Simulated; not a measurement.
```
Lattice dynamics of LaVO4 (P2_1/c)
1.0
     6.66117    0.00000    0.01337
     0.00000    7.24507    0.00000
    -4.85213    0.00000    6.76284
La V O
4 4 16
Direct
  0.82486 0.15641 0.72185
  0.17514 0.65641 0.77815
  0.17514 0.84359 0.27815
  0.82486 0.34359 0.22185
  0.31370 0.16528 0.69893
  0.68630 0.66528 0.80107
  0.68630 0.83472 0.30107
  0.31370 0.33472 0.19893
  0.81951 0.49763 0.74493
  0.18049 0.99763 0.75507
  0.18049 0.50237 0.25507
  0.81951 0.00237 0.24493
  0.61127 0.27862 0.38215
  0.38873 0.77862 0.11785
  0.38873 0.72138 0.61785
  0.61127 0.22138 0.88215
  0.65619 0.89458 0.48284
  0.34381 0.39458 0.01716
  0.34381 0.10542 0.51716
  0.65619 0.60542 0.98284
  0.89084 0.84476 0.88651
  0.10916 0.34476 0.61349
  0.10916 0.15524 0.11349
  0.89084 0.65524 0.38651
# method: DFT PBEsol, scalar-relativistic, plane waves, PAW
# program: unnamed code
# settings of one run: cutoff 420 eV, 4×4×4 k-mesh, fixed occupations
# cost: 1 run, 60 s in all on 1 × NVIDIA GB200 with 16 threads of Arm Neoverse V2, shared host (the runs of this entry)
# notes: Spin-orbit coupling is left out, which can matter for the heavy elements here. With the macroscopic field of the longitudinal modes the top of the zone-centre spectrum lies at 925 cm⁻¹, against 885 cm⁻¹ without it. These are harmonic frequencies at zero temperature: anharmonic shifts, linewidths and thermal expansion are left out.
# space group (within 0.01 Å): P2_1/c
# volume per atom: 13.6 Å³
# gap on the k-mesh: 3.55 eV
# highest optical mode at the zone centre (no LO-TO term): 885 cm⁻¹
# top of the zone-centre spectrum with the field: 925 cm⁻¹
# lowest optical zone-centre mode: 66.7 cm⁻¹
# mean high-frequency dielectric constant: 4.60
# mean static dielectric constant: 15.9
# largest Born charge (third of the trace): 4.64 e
# imaginary modes at Γ (the only wavevector solved): none
```

[Logs are printed without paths, hosts, clocks, repeated set-up lines and the standing remarks that a program may print on its own settings, such as how far it seeks lower states.]

[Hosts, paths, dates, database ids (printed as entryN), source tags and the programs' standing remarks are cut or masked in the printed files.]
